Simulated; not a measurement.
# V_Ga in GaN (P6_3mc), charge +1, part 2 of 2

How does the lattice of GaN (P6_3mc) respond to V_Ga at charge +1, and which states lie at the filling edge? The model is a cell of 72 host atoms with 1 Ga taken out.

Plane-wave PAW DFT, r2SCAN; relaxation and single points of a defect supercell at fixed charge in a uniform background.

So far: The structure; Geometry, r2SCAN.

## Step 3: Single point on the relaxed structure

Level of this step: plane-wave PAW DFT, r2SCAN; single point of a charged defect supercell on the structure relaxed with r2SCAN; PAW set soft_1.

The relaxed structure is kept and the sampling changed to a 2×2×2 shifted mesh. This run also reports how far each state near the gap is spread, and the spin density at the nuclei.

The sampling is now a 2×2×2 shifted mesh.

qp1_M2.point/input.yaml reads:

```yaml
crystal:
  checkpoint: "../qp1_M2.relax.run"
  host: checkpoint
total_charge: 1
basis:
  ecutwfc: 500
  xc_grid: 2
hamiltonian:
  xc: r2scan
  pseudopotentials: { kind: paw, paw: { folder: soft_1 } }
kpoints:
  mp_grid: { grid: [2, 2, 2], shift: [0.5, 0.5, 0.5] }
magnetization:
  spin_polarized: true
  initial_magnetization: 2
  spin_locking: { lock_magnetization: hard }
scf:
  occupations: { method: fermi_dirac, width: 0.01 }
  max_iter: 100
output:
  forces: true
  eigenvalues: true
  charged_corrections:
    epsilon: [5.83, 5.83, 6.02]
    static_epsilon: [10.1, 10.1, 11.19]
    defect_position: [0.444444, 0.555556, 0.499553]
  eigenstates: { localisation: true }
  populations: true
  efg: {}
checkpoint:
  read: "../qp1_M2.relax.run"
  write: "../qp1_M2.point.run"
  compress: false
  write_wavefunctions: false
  write_every: 100000
```

Command:

```bash
$ dft run input.yaml --threads 8 --pin off --max-ram 15073MiB --backend cpu --events-out ev --progress --plain --runs-dir out
```

Numbers of over 12 decimals in the logs are rounded to 6 here.

What it wrote:

```text
[...]
crystal.checkpoint: the structure is that of <dir>, a `relax` run, at its step 5: its result, under r2scan at a charge of 1 e; 71 atoms read, 0 with a starting moment; crystal.structure_sha256 for this input is
[...]
Crystal: 71 atoms, lattice volume = 818.845 Å³
Basis set: ecut = 500 eV, 20899 PW (Γ), exchange–correlation on 144×144×160 points (8 copies of the dense FFT grid, shifted against one another)
Bands: 389, of which v1, the nominal top of the filled ones, is band 317 counted from 1 (316 counted from 0)
Symmetry: 1 space group operations
[...]
k-points: 4 of 8 (time reversal used)
[...]
Stability of the state it starts from, as read at its close in the collinear treatment: not read, because the mixer in use, unlike msr1, does not test its closes by its own steps (another_mixer); its run was given moments
Starting moments: Σ|m| = 2 μB on 71 of 71 sites; this step starts from the density that it was given
[...]
SCF iter  10: F=-146561.687411 eV  HF=-146561.687411 eV  |F-HF|=4.53e-8  |Δ(HF+E_count)|=   3.42e-8  Δρ=1.90e-6 (↑1.90e-6 ↓1.88e-6)  dr2=8.65e-8  dr2_τ=5.64e-10  dr2_m=3.17e-10  M=2.000 μB ∫|m|=4.223 μB  ethr=1.58e-11  ⟨swp⟩=3.5  Hψ=8635  notcnv=0
SCF 1 converged in 10 iterations: F = -146561.687411 eV  dr2 = 8.65e-8
[...]
this state was not tested for a lower state beside it, because the mixer in use, unlike msr1, does not test its closes by its own steps (another_mixer; see scf.mixing.algorithm and scf.lower_state_search)
SCF converged after 10 iterations
Magnetization: 2.0000 μB (318.0000 up, 316.0000 down)
Absolute magnetization: 4.2320 μB (∫|ρ↑−ρ↓|, with the PAW one-centre terms)
[...]
Per-site moments (μB) at R_I (Å): [(0.000159222, 0.800650), (-0.000542183, 0.793940), (0.000136176, 0.794828), [... 68 left out ...]
Free energy (F): -146561.687411 eV
[...]
Internal energy: -146561.687411 eV  (E = F + TS)
E sigma→0 (E₀):  -146561.687411 eV
Fermi energy:    9.285956 (↑ 9.468921, ↓ 9.285610) eV
[...]
--- Forces (eV/Å), atoms counted from 1 ---
  atom   1  Ga    -0.00439795    -0.00098885     0.00276266
  atom   2  Ga     0.08270348     0.06277297     0.02891721
  [... 6 atoms left out ...]
  atom   9  Ga    -0.02951188    -0.00186518     0.02321884
  atom  10  Ga     0.01522268    -0.04058177    -0.01500129
  atom  11  N      0.01461076    -0.00080102     0.00721178
  [... 1 atom left out ...]
  atom  13  Ga    -0.00732440     0.00874453    -0.00015828
  [... 12 atoms left out ...]
  atom  26  Ga     0.00164257    -0.00650372     0.00226043
  [... 7 atoms left out ...]
  atom  34  N      0.04342161    -0.01956756    -0.01077316
  [... 4 atoms left out ...]
  atom  39  N     -0.00330958    -0.00448594     0.04145617
  [... 1 atom left out ...]
  atom  41  Ga     0.01067881     0.01377829    -0.00570998
  atom  42  N      0.01189835    -0.00567994     0.01249825
  [... 29 atoms left out ...]
  max |Σ_I F_I| component: 1.21e-2 eV/Å
--- PAW observables at the nuclei: V_zz in 10²¹ V/m², potentials from the cell's mean, atoms counted from 1 ---
  [... 2 lines on atoms farther from the defect left out ...]
  atom   2  Ga V_zz =    +2.752387   η = 0.2638   by run symmetry: allowed
            electrostatic potential = -4134.828358 V   contact ρ = 191344.982683 e/Å³   contact ρ_s (e/Å³): all electrons -0.754980, valence -0.738137
  [... 12 lines on atoms farther from the defect left out ...]
  atom   9  Ga V_zz =    +2.501980   η = 0.1802   by run symmetry: allowed
[...]
atom  10  Ga V_zz =    +2.822095   η = 0.2779   by run symmetry: allowed
[...]
atom  11  N  V_zz =    +8.107777   η = 0.0149   by run symmetry: allowed
[...]
atom  13  Ga V_zz =    +2.897519   η = 0.1139   by run symmetry: allowed
[...]
atom  26  Ga V_zz =    +2.952852   η = 0.2105   by run symmetry: allowed
[...]
atom  34  N  V_zz =    +8.144406   η = 0.0152   by run symmetry: allowed
[...]
atom  39  N  V_zz =    +7.997260   η = 0.0020   by run symmetry: allowed
[...]
atom  41  Ga V_zz =    +2.999885   η = 0.2053   by run symmetry: allowed
[...]
atom  42  N  V_zz =    +8.657629   η = 0.0186   by run symmetry: allowed
[...]
F Makov-Payne    = n/a  (the rows are of the electrons' constant alone; dft place-levels tells what screens the charge)
[...]
--- Band table (eV; the first three rows and the last of 8) ---
[...]
[... further k-points left out ...]
--- Löwdin populations: 71 sites ---
  site symbol       q [e]    m [muB]
     0     Ga     12.1354    -0.0001
     1     Ga     12.1367    -0.0282
  [... 6 atoms left out ...]
     8     Ga     12.1331    -0.0243
     9     Ga     12.1367    -0.0247
    10      N      5.5496     0.8887
  [... 1 atom left out ...]
    12     Ga     12.1359    -0.0269
  [... 12 atoms left out ...]
    25     Ga     12.1369    -0.0286
  [... 7 atoms left out ...]
    33      N      5.5495     0.8879
  [... 4 atoms left out ...]
    38      N      5.5536     0.8850
  [... 1 atom left out ...]
    40     Ga     12.1363     0.0266
    41      N      5.5485    -0.8536
  [... 29 atoms left out ...]
  spilling = 0.001746 (of n_electrons = 634.000000)
```

It took 4.5 min on 8 threads of Arm Neoverse V2, shared host; peak memory 13 GiB; 35 min of CPU time.

Reading the cycles: dr2 is the Hartree energy of the density residual (eV), the measure of convergence; HF is the Harris–Foulkes estimate of the energy, which meets the free energy F at convergence.

Under r2SCAN at a 2×2×2 shifted mesh the largest force component on this structure is 0.10 eV/Å, so it isn't at rest in these settings.

States next to the filling edge at the first k-point, on the run's own zero (eigenstates.tsv). The participation number counts the atoms that a state is spread over, of 71; bands count from 0.

```
spin  band  energy (eV)  occupation  participation  largest share on  share
down   310        8.435        1.00           42.6                N4   0.05
down   311        8.508        1.00           40.8               N38   0.05
down   312        8.543        1.00           44.8               N54   0.04
down   313        8.579        1.00           40.1               N27   0.04
down   314        8.764        1.00           44.8                N7   0.04
down   315        8.823        1.00           43.0               N70   0.04
down   316        9.568        0.00            6.5               N11   0.26
down   317       10.186        0.00            4.8               N39   0.39
down   318       10.412        0.00            5.0               N34   0.33
down   319       13.112        0.00           67.9               N24   0.02
down   320       13.859        0.00           60.2               N32   0.03
  up   312        8.453        1.00           40.9               N67   0.05
  up   313        8.485        1.00           41.3               N38   0.06
  up   314        8.523        1.00           46.7               N35   0.03
  up   315        8.552        1.00           40.0               N62   0.05
  up   316        8.750        1.00           44.2               N20   0.04
  up   317        8.816        1.00           43.0               N70   0.04
  up   318        9.956        0.00            2.1               N42   0.68
  up   319       13.067        0.00           68.1               N24   0.02
  up   320       13.830        0.00           59.6               N32   0.03
  up   321       13.892        0.00           57.8               N35   0.03
  up   322       14.188        0.00           62.0              Ga52   0.03
```

Under r2SCAN at the first k-point of a 2×2×2 shifted mesh, the highest filled state is spin down, spread over 43 of 71 atoms, and the lowest empty one, 0.75 eV above it, is spin down, spread over 6 of 71 atoms.

Löwdin populations of the atoms near the centre, and their excess over far atoms of the same element, which can also hold differences between inequivalent host sites (the log counts sites from 0):

```csv
atom,distance from the centre (Å),electrons,excess
N11,2.18,5.550,-0.259
N34,2.19,5.549,-0.259
N42,2.19,5.548,-0.260
N39,2.19,5.554,-0.255
Ga13,3.20,12.136,-0.002
Ga10,3.20,12.137,-0.001
Ga26,3.21,12.137,-0.001
Ga2,3.21,12.137,-0.001
```

The largest moments in the atoms' spheres: N11 0.61, N39 0.61, N34 0.61, N42 -0.58, N58 0.08, N46 0.04 μB.

From the caveats of place-levels on the r2SCAN run of this state at a 2×2×2 shifted mesh, each cut to its opening words:

- charge +1 (2 μB): its alignment with the host at atomic sites is doubtful: the mean over the far sites moves by -0.0555 eV from their farther parts to their nearer, more than [...]
- charge +1 (2 μB): flagged: stability check not made

## Step 4: Summary of results

- charge: +1
- total moment: 2.00 μB, locked in the input
- energy gained in the first finished relaxation of this state as set up: 2.15 eV, from the randomly displaced start
- largest displacement from the ideal sites: 0.25 Å
- atoms nearest to the centre: N 2.18, N 2.19, N 2.19, N 2.19, Ga 3.20, Ga 3.20, Ga 3.21, Ga 3.21, Ga 3.21, Ga 3.21, Ga 3.21, Ga 3.21, Ga 3.22, Ga 3.22 Å
- highest filled state at the first k-point: spin down, spread over 43 of 71 atoms
- lowest empty state at the first k-point: 0.75 eV above it, spin down, spread over 6 of 71 atoms
- largest moment in an atom's sphere: 0.61 μB on N11; 3 others come within a tenth of that

In words: At charge +1 the cell relaxes by 2.15 eV from its start (a figure that depends in part on that start) in its first finished relaxation; after the last one (r2SCAN) atoms stand up to 0.25 Å from the ideal sites; at the first k-point the highest filled state is spread over 43 of 71 atoms and the lowest empty one lies 0.75 eV above it. place-levels (r2SCAN) holds charge +1 at 2 μB (lowest) and 0 μB (1.04 eV over the lowest), and puts (+1/0) at 0.00 eV above the valence top, with a gap of 2.35 eV. The energy fell by 2.150 eV from the randomly displaced start; against the sites as typed, N11 ends farthest off, by 0.25 Å, once the mean shift is taken out. Against a neutral run at the same places, place-levels reads the difference in charge as narrow (1.19 Å where it is widest against the cell, wide from 1.43 Å); the carrier so read can be that of either run. What this leaves open: r2SCAN makes the gap too small and tends to spread out bound carriers; force components of up to 0.10 eV/Å remain in a run at the final settings.

[Logs are printed without paths, hosts, clocks, repeated set-up lines and the standing remarks that a program may print on its own settings, such as how far it seeks lower states.]

[Hosts, paths, dates, database ids (printed as entryN), source tags and the programs' standing remarks are cut or masked in the printed files.]

[A defect's name tells the site on which it was built; relaxed atoms can leave that site.]

[For some hosts the program warned that the k-mesh of the response run may be too coarse for force constants and the static dielectric constant; such warnings are not shown here.]
